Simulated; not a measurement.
## SnSb (F-43m): a soft mode frozen in

Wanted: the energy along a soft mode of SnSb (F-43m) and the structure at the end.

Program: an electronic-structure code. Level of theory: DFT PBEsol, scalar-relativistic, plane waves, PAW; PAW set soft_1. Results are calculated unless marked as measured.

**1. The starting structure**

Symmetry: F-43m, No. 216, cubic system. Conventional cell: a = 6.772 Å, b = 6.772 Å, c = 6.772 Å, α = 90.00°, β = 90.00°, γ = 90.00°. Nearest to Sn lie 4 Sb at 2.93 Å. Nearest to Sb lie 4 Sn at 2.93 Å. Farther neighbours are not listed.

**2. The dispersion**

The cell comes from relaxations at this level that are not shown. Stability and thermal properties need the whole zone. Linear response on a 4×4×4 q mesh gives force constants as far as a supercell of that size would.

File input.yaml:

```yaml
crystal:
  lattice:
    - [0.0, 3.3859000584, 3.3859000584]
    - [3.3859000584, 0.0, 3.3859000584]
    - [3.3859000584, 3.3859000584, 0.0]
  atoms:
    - { symbol: Sn, position: [0.0, 0.0, 0.0] }
    - { symbol: Sb, position: [0.75, 0.75, 0.75] }
kpoints:
  mp_grid: { grid: [12, 12, 12] }
hamiltonian:
  xc: pbesol
  pseudopotentials: { kind: paw, paw: { folder: soft_1 }, xc_functional: pbe }
scf:
  occupations: { method: methfessel_paxton, width: 0.2 }
output:
  eigenvalues: true
phonons:
  method: dfpt
  qmesh: [4, 4, 4]
  temperatures: { t_max: 1000, t_step: 50 }
  qpath:
    path:
      - [[0.0, 0.0, 0.0], [-0.5, -0.5, 0.0], [-0.375, -0.375, 0.25]]
      - [[-0.375, 0.0, 0.375], [0.0, 0.0, 0.0], [0.0, 0.0, 0.5], [-0.5, -0.25, 0.25], [-0.5, -0.5, 0.0]]
    npoints: 10
```

The run is started by

```console
$ dft run input.yaml --threads 4 --pin off --max-ram 10240MiB --backend cpu --events-out ev --progress --plain --runs-dir out
```

Numbers of over 12 decimals in the logs are rounded to 6 here.

The program printed:

```text
Engine: dft, aarch64-unknown-linux-gnu
Pseudopotentials: kind: paw
Pseudopotential: Sn, paw, valence charge 14, recommended cutoff 420 eV (normal), soft_1/Sn.paw
Pseudopotential: Sb, paw, valence charge 15, recommended cutoff 420 eV (normal), soft_1/Sb.paw
Functional definition: PBEsol
  exchange = pbesol_x
  correlation = pbesol_c
Crystal: 2 atoms, lattice volume = 77.634 Å³
Basis set: ecut = 420 eV, 1471 PW (Γ), exchange–correlation on 72×72×72 points (8 copies of the dense FFT grid, shifted against one another)
Bands: 19, of which v1, the nominal top of the filled ones, is band 15 counted from 1 (14 counted from 0)
Symmetry: 24 space group operations
k-points: 72 of 1728 (time reversal used)
Non-local potential: Sn, projectors of the file, l = 0: 2, l = 1: 2, l = 2: 2, l = 3: 1
Non-local potential: Sb, projectors of the file, l = 0: 2, l = 1: 2, l = 2: 2, l = 3: 1
PAW form: soft (Blöchl's): semilocal exchange-correlation on the pseudo side does not see the compensation charge
PAW frozen core: Sn, regenerated for the run's functional, and the local potential with it (the file was generated under x = pbe(κ = 0.804, μ = 0.219515), c = pbe(β = 0.066725))
PAW frozen core: Sb, regenerated for the run's functional, and the local potential with it (the file was generated under x = pbe(κ = 0.804, μ = 0.219515), c = pbe(β = 0.066725))
PAW one-centre angular grid: Sn, 590 points (default); XC on 64 Gauss nodes
PAW one-centre angular grid: Sb, 590 points (default); XC on 64 Gauss nodes
Initial density: superposition of atomic densities (chi_scale 0.1, normalization cell, long waves kept (reshape's long-wave potential 0.00 eV rms))
Initial wavefunctions: pseudopotential atomic-orbital guess
Functional: x = pbesol(κ = 0.804, μ = 0.123457), c = pbesol(β = 0.046)
SCF iter   1: F=—  HF=-12357.554854 eV  |F-HF|=—  |Δ(HF+E_count)|=         —  Δρ=1.54e-2  dr2=2.14e-1  ethr=3.10e-3  ⟨swp⟩=5.8  Hψ=7085  notcnv=0
preconditioner: auto → LDOS  [metal: Δε(μ)=0.006 eV  Ē_g=8.294 eV  σ=0.200 eV  W_gap=0.03  n_scr=14 (ndim 8)  ℏωp=12.6 eV  f_vac=0.056  D(μ)=2.19/eV (n_scr^D=14)  β→1.0]
SCF iter   2: F=—  HF=-12357.506741 eV  |F-HF|=—  |Δ(HF+E_count)|=   4.81e-2  S|Δr|=    0.00e0  Δρ=4.08e-3  dr2=1.66e-2  ethr=7.39e-4  ⟨swp⟩=2.3  Hψ=3035  notcnv=0  defer=1
SCF iter   3: F=—  HF=-12357.505880 eV  |F-HF|=—  |Δ(HF+E_count)|=   8.61e-4  S|Δr|=    0.00e0  Δρ=2.12e-3  dr2=2.85e-3  ethr=5.73e-5  ⟨swp⟩=2.0  Hψ=2427  notcnv=0  defer=1
SCF iter   4: F=—  HF=-12357.504804 eV  |F-HF|=—  |Δ(HF+E_count)|=   1.08e-3  S|Δr|=    0.00e0  Δρ=5.54e-4  dr2=5.16e-4  ethr=9.82e-6  ⟨swp⟩=2.0  Hψ=2426  notcnv=0  defer=1
SCF iter   5: F=—  HF=-12357.504794 eV  |F-HF|=—  |Δ(HF+E_count)|=   1.02e-5  S|Δr|=    0.00e0  Δρ=1.55e-4  dr2=3.15e-5  ethr=1.78e-6  ⟨swp⟩=2.7  Hψ=2456  notcnv=0  defer=1
SCF iter   6: F=—  HF=-12357.504800 eV  |F-HF|=—  |Δ(HF+E_count)|=   6.28e-6  S|Δr|=    0.00e0  Δρ=5.56e-5  dr2=2.71e-6  ethr=1.09e-7  ⟨swp⟩=2.0  Hψ=2429  notcnv=0  defer=1
SCF iter   7: F=—  HF=-12357.504799 eV  |F-HF|=—  |Δ(HF+E_count)|=   1.37e-6  S|Δr|=    0.00e0  Δρ=7.30e-6  dr2=4.61e-8  ethr=9.34e-9  ⟨swp⟩=2.0  Hψ=2099  notcnv=0  defer=1
SCF iter   8: F=—  HF=-12357.504799 eV  |F-HF|=—  |Δ(HF+E_count)|=   3.69e-8  S|Δr|=    0.00e0  Δρ=9.88e-7  dr2=1.16e-9  ethr=1.59e-10  ⟨swp⟩=2.6  Hψ=2197  notcnv=0  defer=1
SCF iter   9: F=—  HF=-12357.504799 eV  |F-HF|=—  |Δ(HF+E_count)|=  8.06e-10  S|Δr|=    0.00e0  Δρ=2.18e-7  dr2=8.44e-11  ethr=3.99e-12  ⟨swp⟩=2.0  Hψ=2089  notcnv=0  defer=1
SCF iter  10: F=-12357.504799 eV  HF=-12357.504799 eV  |F-HF|=5.46e-12  |Δ(HF+E_count)|=  7.46e-11  S|Δr|=    0.00e0  Δρ=5.05e-8  dr2=5.23e-12  ethr=1.00e-12  ⟨swp⟩=6.6  Hψ=6054  notcnv=0
SCF 1 converged in 10 iterations: F = -12357.504799 eV  dr2 = 5.23e-12
  greatest PAW one-centre occupation: 0.996 electrons in one spin orbital (limit 2), on the Sb atom at site 1 (counted from 0), in its partial waves of l = 2
phonons: the bands overlap, so this run is a metal and interpolates without the dipole-dipole term. If the crystal is really an insulator or semiconductor, its LO-TO splitting is missing
NSCF: frozen V_eff on 72 k-points
WARN: eigensolver did not converge in 5 slots of this pass, the one above among them; of largest residual over every band (k=15): 1 band(s) unlocked (lowest unlocked band 18, counted from 0; max residual 1.86e-5 eV among the unlocked bands, 1.86e-5 eV over every band); of lowest unlocked band (k=15): band 18
NSCF: frozen V_eff on 163 k-points
DFPT response loops at q = (0, 0, 0) (fractional): preconditioner auto → Kerker (q_TF=auto, 2.315 Å⁻¹) (partly filled bands, converged f_vac=0.116); β = 1.00, the filter's whole step (`scf.mixing.beta` (0.50) is not read by the response loops under this deck's `scf.mixing.preconditioner`; to damp them name `kerker` or `kerker_dos`, under which they read `scf.mixing.beta`, and type it under 1.00, their step now; both keys bind the ground state too); Broyden in place of MSR1
NSCF: frozen V_eff on 1872 k-points
DFPT response loops at q = (0, 0, 0.25) (fractional): mixed as the last ones told, above
NSCF: frozen V_eff on 952 k-points
DFPT response loops at q = (0, 0, -0.5) (fractional): mixed as the last ones told, above
NSCF: frozen V_eff on 1020 k-points
DFPT response loops at q = (0, 0.25, 0.25) (fractional): mixed as the last ones told, above
NSCF: frozen V_eff on 3456 k-points
DFPT response loops at q = (0, 0.25, -0.5) (fractional): mixed as the last ones told, above
NSCF: frozen V_eff on 1872 k-points
DFPT response loops at q = (0, 0.25, -0.25) (fractional): mixed as the last ones told, above
NSCF: frozen V_eff on 560 k-points
DFPT response loops at q = (0, -0.5, -0.5) (fractional): mixed as the last ones told, above
NSCF: frozen V_eff on 1020 k-points
DFPT response loops at q = (0.25, -0.5, -0.25) (fractional): mixed as the last ones told, above
SCF converged after 10 iterations
Stability not checked: this state was not tested for a lower state beside it, because cold or Methfessel-Paxton smearing, or corrected tetrahedra, fill the levels in a way that the test cannot read (fill_not_monotonic; see scf.lower_state_search)
Free energy (F): -12357.504799 eV
Harris-Foulkes:  -12357.504799 eV  (|F-HF|=5.46e-12)
Internal energy: -12357.501835 eV  (E = F + TS)
E sigma→0 (E₀):  -12357.504058 eV
Entropy (-TS):   -0.002964 eV (-1.482 meV/atom)
Fermi energy:    6.936993 eV
--- Per-component energies (eV) ---
  E_band       = -355.370082
  E_kinetic    = 330.332045
  E_local      = -3288.996789  (includes V_loc(G=0)·N_el)
  E_nonlocal   = 538.688354
  E_hartree    = 1457.734212
  E_xc         = -221.898290
  E_vxc        = -169.784788  (∫ρ·V_xc dr)
  E_paw        = -8763.646505  (= ΣΔE_a)
  E_vpaw       = -681.077778  (= ΣTr[D̂ρ^β])
  E_aug_tail   = 0.000431  (compensation charges beyond the density's cutoff)
  E_ewald      = -2410.331988
  E_core_change = 0.616695  (= ΣΔE_core)
  E_smearing   = -0.002964  (= −TS)
  E_closure    = -0.000000  (closes the sum)
  Σ components = -12357.504799   (vs F -12357.504799, Δ=0.00e0)
--- Band table (eV; the first three rows and the last of 72) ---
  k-point 0: bands = [... 11 lower, 3.4377, 5.5527, 5.5527, 5.5527, 8.0179, 8.0179, 8.0179, 10.9056]
  k-point 1: bands = [... 11 lower, 3.0531, 5.4635, 5.4635, 5.6862, 8.1447, 8.1447, 8.1490, 11.2136]
  k-point 2: bands = [... 11 lower, 2.2473, 5.2561, 5.2561, 5.7525, 8.4394, 8.4394, 8.6604, 11.8981]
  k-point 71: bands = [... 11 lower, -0.9224, 3.2214, 3.2889, 8.3237, 8.8681, 9.5912, 10.1167, 13.5929]
--- Phonons (Γ-DFPT): 2 representative perturbations + reference (Σ response iterations 6) ---
  ASR residual: 4.476e-5 → 0.000e0 eV/Å²; symmetrization residual: 2.640e-5 eV/Å²
  ASR residual per site (eV/Å²): 4.48e-5 4.42e-5
  Γ frequencies (cm⁻¹): 0.00 0.00 0.00 136.69 136.69 136.69
--- Phonons (arbitrary-q DFPT): 8 irreducible q on the 4×4×4 mesh ---
  q = [0.0000, 0.0000, 0.0000] (star 1, of the zone-centre solve; hermiticity 1.28e-5, symmetrization 2.78e-12): -0.00 0.00 0.00 136.69 136.69 136.69
  q = [0.0000, 0.0000, 0.2500] (star 8, 2 solved perturbations on 936 of 1728 k-point pairs; hermiticity 1.09e-5, symmetrization 6.65e-12): -13.63 -13.63 16.09 131.73 141.03 141.03
  q = [0.0000, 0.0000, -0.5000] (star 4, 2 solved perturbations on 476 of 1728 k-point pairs; hermiticity 1.46e-5, symmetrization 1.22e-11): -14.81 -14.81 73.85 92.90 140.17 140.17
  q = [0.0000, 0.2500, 0.2500] (star 6, 4 solved perturbations in 1608 linear systems a pass and spin channel, the states on 510 of 1728 k-point pairs; hermiticity 8.75e-6, symmetrization 1.37e-12): -25.51 -25.51 39.18 113.65 143.67 143.67
  q = [0.0000, 0.2500, -0.5000] (star 24, 4 solved perturbations in 5328 linear systems a pass and spin channel, the states on 1728 of 1728 k-point pairs; hermiticity 7.59e-6, symmetrization 6.37e-12): -24.77 -21.42 63.05 104.82 124.98 134.12
  q = [0.0000, 0.2500, -0.2500] (star 12, 4 solved perturbations in 2892 linear systems a pass and spin channel, the states on 936 of 1728 k-point pairs; hermiticity 9.50e-6, symmetrization 9.36e-12): -35.60 -19.11 49.13 116.05 122.34 138.63
  q = [0.0000, -0.5000, -0.5000] (star 3, 4 solved perturbations in 886 linear systems a pass and spin channel, the states on 280 of 1728 k-point pairs; hermiticity 1.71e-6, symmetrization 1.14e-12): 22.63 22.63 68.52 107.16 128.39 128.39
  q = [0.2500, -0.5000, -0.2500] (star 6, 4 solved perturbations in 1544 linear systems a pass and spin channel, the states on 510 of 1728 k-point pairs; hermiticity 6.03e-6, symmetrization 4.19e-12): -32.71 -16.65 68.46 112.33 117.35 121.05
  sum rule: each row above includes the acoustic sum rule's correction from the zone centre's row sums; it moved no ω² by more than (0.32 cm⁻¹)²
  mesh force constants: q→R imaginary residual 6.54e-18; ASR residual 4.476e-5 → 0.000e0 eV/Å²; symmetrization residual 3.553e-15 eV/Å²
  interpolated dispersion: 62 rows × 6 modes
  density of states and harmonic sums: on the 16×16×16 q-mesh, interpolated from the force constants of a 4×4×4 supercell (no non-analytic term)
  largest difference from the sums on the solved wave vectors: F 8.18e-2 eV, S 1.01e-4 and C_V 1.94e-5 eV/K
  zero-point energy: 0.026897 eV/cell   skipped modes (ω ≤ 0): 247, of them read as no rigid motion or as one in doubt: 244 (1.696e0 modes/cell left out, lowest -37.94 cm⁻¹)   left out of the sums: 2.83e-1 of the cell's modes: C_V's classical limit lies that fraction below 3 k_B per atom; for a crystal, a wire or a layer, F and S can be off by more, and a phonons.interpolated_qmesh denser along its periods is the remedy for the sampling
```

Elapsed: 11 min, on 4 threads of Arm Neoverse V1, shared host; peak memory 5.4 GiB; 42 min of CPU time.

This step gave:

| Property | Result |
| --- | --- |
| volume per atom | 38.82 Å³ |
| gap on the k-mesh | 0 eV |
| sum-rule residual before enforcement | 4.48e-5 eV/Å² |
| lowest frequency on the path | -38.04 cm⁻¹ |
| point group | -43m |
| highest frequency on the path or at a solved wavevector | 144.9 cm⁻¹ |
| highest optical mode at the zone centre (no LO-TO term) | 136.7 cm⁻¹ |
| lowest optical zone-centre mode | 136.7 cm⁻¹ |
| lowest mode on the q mesh (acoustic modes at Γ apart) | -35.6 cm⁻¹ |

Frequencies (cm⁻¹) solved at each irreducible wavevector; negative means imaginary. Frequencies by wavevector, by row:

```csv
q in reciprocal lattice units,star,mode 1,mode 2,mode 3,mode 4,mode 5,mode 6
0 0 0,1,0,0,0,136.7,136.7,136.7
0 0 0.25,8,-13.6,-13.6,16.1,131.7,141,141
0 0 -0.5,4,-14.8,-14.8,73.8,92.9,140.2,140.2
0 0.25 0.25,6,-25.5,-25.5,39.2,113.7,143.7,143.7
0 0.25 -0.5,24,-24.8,-21.4,63,104.8,125,134.1
0 0.25 -0.25,12,-35.6,-19.1,49.1,116,122.3,138.6
0 -0.5 -0.5,3,22.6,22.6,68.5,107.2,128.4,128.4
0.25 -0.5 -0.25,6,-32.7,-16.6,68.5,112.3,117.3,121
```

Interpolated from a 4×4×4 q mesh. The phonon branches at the labelled points (cm⁻¹):

```csv
point,branch 1,branch 2,branch 3,branch 4,branch 5,branch 6
Γ,0,0,0,137,137,137
halfway,-26,-26,39,114,144,144
X,23,23,68,107,128,128
halfway,12,16,68,109,123,129
U,-23,13,61,109,114,132
jump to K,-23,13,61,109,114,132
halfway,-38,7,37,127,135,139
Γ,0,0,0,137,137,137
halfway,-14,-14,16,132,141,141
L,-15,-15,74,93,140,140
halfway,-33,-8,64,99,126,134
W,-33,-17,68,112,117,121
halfway,-18,11,69,110,123,125
X,23,23,68,107,128,128
```

The phonon branches as a text plot (rows in cm⁻¹):

```
    141 | *******            *********   ************
    133 |***     ***    *****   *********  **      *****
    126 |   *       ****       **            *        ****  *****
    118 |    **         **  ****              *         ******
    111 |      **   ***********                *         ********
    103 |        ***                                   **
     95 |                                       *******
     88 |
     80 |
     73 |                                        ****       ****
     65 |         *********                     *    *******    *
     57 |        *         **                  *
     50 |       *            **
     42 |      *               *              *
     34 |    **                 *            *
     27 |                        *
     19 |   *       ****                    *           *     ***
     12 |  *      **   ****      ****                  *
      4 | *                     *    *                       *
     -4 |*                 *         *****
    -11 | *      *      *      *    **  ******  **    *  *  * *
    -19 |  **   *        *   **     *     *   **  ****    **
    -27 |    ***          ***     **                **      **
    -34 |                    *****                    ******
         Γ           X  U|K            Γ         L        W     X
```

Symmetry leaves 8 wavevectors to solve. The lowest mode among them, the acoustic zeros apart, lies at q = (0, 0.25, -0.25) and is imaginary, 35.6i cm⁻¹, so the energy falls along it.

**3. The mode frozen in, largest atomic shift 0 Å**

The mode followed lies at q = (0, 0.25, -0.25) with frequency 35.6i cm⁻¹, the softest among the wavevectors solved. At small amplitude the distorted cell has space group no. 25 by a symmetry search on the positions. The undistorted cell that holds it gives the zero of energy on the same k mesh.

System of this step: SnSb. Symmetry: F-43m, No. 216, cubic system. Conventional cell: a = 6.772 Å, b = 6.772 Å, c = 6.772 Å, α = 90.00°, β = 90.00°, γ = 90.00°. Nearest to Sn lie 4 Sb at 2.93 Å. Nearest to Sb lie 4 Sn at 2.93 Å. Farther neighbours are not listed.

input.yaml, the sections that differ from step 2:

```yaml
crystal:
  lattice:
    - [0.0, 3.3859000584, 3.3859000584]
    - [-6.7718001168, 0.0, 0.0]
    - [0.0, -6.7718001168, 6.7718001168]
  atoms:
    - { symbol: Sn, position: [0.0, 1.0, 1.0] }
    - { symbol: Sn, position: [0.0, 0.0, 0.5] }
    - { symbol: Sn, position: [0.5, 0.5, 0.25] }
    - { symbol: Sn, position: [0.5, 0.5, 0.75] }
    - { symbol: Sb, position: [0.5, 0.25, 0.0] }
    - { symbol: Sb, position: [0.5, 0.25, 0.5] }
    - { symbol: Sb, position: [0.0, 0.75, 0.25] }
    - { symbol: Sb, position: [0.0, 0.75, 0.75] }
kpoints:
  mp_grid: { grid: [8, 6, 4] }
output:
  forces: true
  stress: true
  eigenvalues: true
# hamiltonian, scf: as in step 2
# phonons: removed
```

The program printed:

```text
[...]
Crystal: 8 atoms, lattice volume = 310.536 Å³
Basis set: ecut = 420 eV, 6039 PW (Γ), exchange–correlation on 72×96×144 points (8 copies of the dense FFT grid, shifted against one another)
Bands: 70, of which v1, the nominal top of the filled ones, is band 58 counted from 1 (57 counted from 0)
Symmetry: 16 space group operations
[...]
k-point 0: bands = [... 54 lower, 5.5483, 5.5483, 5.5509, 6.6821, 6.8586, 6.8775, 6.8775, 8.0155, ... 8 higher]
  k-point 1: bands = [... 54 lower, 5.2574, 5.4893, 5.8241, 6.5935, 6.8000, 6.9767, 7.4251, 8.0832, ... 8 higher]
  k-point 2: bands = [... 54 lower, 5.3066, 5.3066, 6.2272, 6.2272, 6.9088, 6.9088, 8.3538, 8.3538, ... 8 higher]
  k-point 59: bands = [... 54 lower, 4.1705, 4.1705, 7.0847, 7.0847, 7.0847, 7.0847, 8.7893, 8.7893, ... 8 higher]
[key lines of the parts left out:]
SCF converged after 8 iterations
Free energy (F): -49430.023573 eV
Fermi energy:    6.918587 eV
P = ⅓ Tr σ = -0.0510 GPa (-0.510 kbar)
```

Run time: 31 s. Hardware: 4 threads; peak memory 1.2 GiB.

Numbers from this step:

```yaml
pressure: -0.05103 GPa
energy_from_the_undistorted_cell: 0 meV/atom
```

The run ends at a pressure of -0.05 GPa.

**4. The mode frozen in, largest atomic shift 0.32 Å**

The atoms are moved along the unstable eigenvector, the largest shift by 0.32 Å, with the cell fixed.

input.yaml, the sections that differ from step 3:

```yaml
crystal:
  lattice:
    - [0.0, 3.3859000584, 3.3859000584]
    - [-6.7718001168, 0.0, 0.0]
    - [0.0, -6.7718001168, 6.7718001168]
  atoms:
    - { symbol: Sn, position: [0.0, 1.0, 1.0144528822] }
    - { symbol: Sn, position: [0.0, 0.0, 0.4855471178] }
    - { symbol: Sn, position: [0.5, 0.4690795991, 0.25] }
    - { symbol: Sn, position: [0.5, 0.5309204009, 0.75] }
    - { symbol: Sb, position: [0.5, 0.25, -0.0045692551] }
    - { symbol: Sb, position: [0.5, 0.25, 0.5045692551] }
    - { symbol: Sb, position: [0.0, 0.7027452089, 0.25] }
    - { symbol: Sb, position: [0.0, 0.7972547911, 0.75] }
output:
  forces: true
  stress: true
  eigenvalues: true
  write_density: true
  write_potential: true
  elf: true
  volumetric_format: npy
# kpoints, hamiltonian, scf: as in step 3
```

The program printed:

```text
[...]
Crystal: 8 atoms, lattice volume = 310.536 Å³
Basis set: ecut = 420 eV, 6039 PW (Γ), exchange–correlation on 72×96×144 points (8 copies of the dense FFT grid, shifted against one another)
Bands: 70, of which v1, the nominal top of the filled ones, is band 58 counted from 1 (57 counted from 0)
Symmetry: 4 space group operations
[...]
k-points: 60 of 192 (time reversal used)
[...]
k-point 0: bands = [... 54 lower, 5.5085, 5.5772, 5.6084, 6.6143, 6.6506, 6.8624, 7.1378, 7.9511, ... 8 higher]
  k-point 1: bands = [... 54 lower, 5.2323, 5.5590, 5.8562, 6.5792, 6.6870, 7.0116, 7.4391, 8.0409, ... 8 higher]
  k-point 2: bands = [... 54 lower, 5.1976, 5.4730, 6.2421, 6.2677, 6.6939, 7.0131, 8.2672, 8.2935, ... 8 higher]
  k-point 59: bands = [... 54 lower, 4.2341, 4.3926, 6.7418, 6.8261, 7.2018, 7.4551, 8.5019, 8.5792, ... 8 higher]
[key lines of the parts left out:]
SCF converged after 8 iterations
Free energy (F): -49430.061864 eV
Fermi energy:    6.851502 eV
P = ⅓ Tr σ = -0.2603 GPa (-2.603 kbar)
```

Wall time 48 s (4 threads); peak memory 1.3 GiB.

Numbers from this step:

| Property | Result |
| --- | --- |
| pressure | -0.2603 GPa |
| energy from the undistorted cell | -5.903 meV/atom |

The energy, extrapolated to zero smearing, is -5.90 meV/atom against the undistorted cell.

The run ends at a pressure of -0.26 GPa, with forces up to 0.16 eV/Å.

**5. Energy along the mode, all amplitudes (two of the runs are shown above)**

An imaginary frequency means negative curvature, so the energy should fall and then rise again as anharmonic terms take over.

This step gave:

```yaml
depth_at_the_lowest_point_sampled: 5.903 meV/atom
largest_atomic_shift_at_that_point: 0.32 Å
```

Energy from the parent against largest atomic shift:

```csv
largest atomic shift (Å),energy from the parent (meV/atom)
0.000,0
0.040,-0.239
0.080,-0.917
0.140,-2.49
0.220,-4.71
0.320,-5.90
0.450,-2.68
0.600,9.01
```

Displacement at unit largest shift by atom:

```csv
atom,x (Å),y (Å),z (Å),size
Sn1,0.00,-0.31,0.31,0.43
Sn2,0.00,0.31,-0.31,0.43
Sn3,0.65,0.00,0.00,0.65
Sn4,-0.65,0.00,0.00,0.65
Sb5,0.00,0.10,-0.10,0.14
Sb6,0.00,-0.10,0.10,0.14
Sb7,1.00,0.00,0.00,1.00
Sb8,-1.00,0.00,0.00,1.00
```

The lowest of the steps tried is at 0.32 Å, 5.90 meV/atom below the parent; the bottom of the well need not coincide with a step.

(Part 1 of 2 ends here.)

[Logs are printed without paths, hosts, clocks, repeated set-up lines and the standing remarks that a program may print on its own settings, such as how far it seeks lower states.]

[Hosts, paths, dates, database ids (printed as entryN), source tags and the programs' standing remarks are cut or masked in the printed files.]
